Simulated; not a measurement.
Entries from a set of simulations; values are calculated unless marked as measured.

**ZrOs (Pm-3m): phonons and vibrational spectra**

Symmetry: Pm-3m, No. 221, cubic system. Conventional cell: a = 3.247 Å, b = 3.247 Å, c = 3.247 Å, α = 90.00°, β = 90.00°, γ = 90.00°. Nearest to Zr lie 8 Os at 2.81 Å. Os has 8 Zr at 2.81 Å nearest. Farther neighbours are not listed.

| Property | Result |
| --- | --- |
| method | DFT PBEsol, scalar-relativistic, plane waves, PAW; PAW set soft_1 |
| program | unnamed code |
| settings of one run | cutoff 420 eV, 16×16×16 k-mesh, 4×4×4 q-mesh, Methfessel-Paxton occupations, smearing width 0.2 eV, PAW set soft 1 |
| cost | 4 runs, 17 min in all on 4 threads of Arm Neoverse N1, shared host (the runs of this entry) |
| notes | With no gap, or one that is small against the smearing, the frequencies hang on the k mesh and the smearing, most of all near Kohn anomalies. Spin-orbit coupling is left out, which can matter for the heavy elements here. The PAW files were made for PBE and serve the other functionals too. These are harmonic frequencies at zero temperature: anharmonic shifts, linewidths and thermal expansion are left out. |
| space group after relaxation (within 0.01 Å) | Pm-3m |
| volume per atom | 17.1 Å³ |
| electronic character | no gap on this mesh |
| highest optical mode at the zone centre (no LO-TO term) | 186 cm⁻¹ |
| lowest optical zone-centre mode | 186 cm⁻¹ |
| lowest mode on the q mesh (acoustic modes at Γ apart) | 67.9 cm⁻¹ |
| highest frequency on the path or at a solved wavevector | 296 cm⁻¹ |
| zero-point energy per atom | 30.9 meV |
| heat capacity at 300 K | 23.6 J/(mol atoms K) |
| vibrational entropy at 300 K | 32.7 J/(mol atoms K) |
| Debye temperature (second moment) | 323 K |
| imaginary modes on the 4×4×4 q mesh | none |

The structure is a minimum as far as tested: no mode is imaginary at the 10 irreducible wavevectors of the 4×4×4 mesh, and the softest away from the acoustic zeros lies at 68 cm⁻¹. The optical modes at Γ form one degenerate level at 186 cm⁻¹.

[Hosts, paths, dates, database ids (printed as entryN), source tags and the programs' standing remarks are cut or masked in the printed files.]
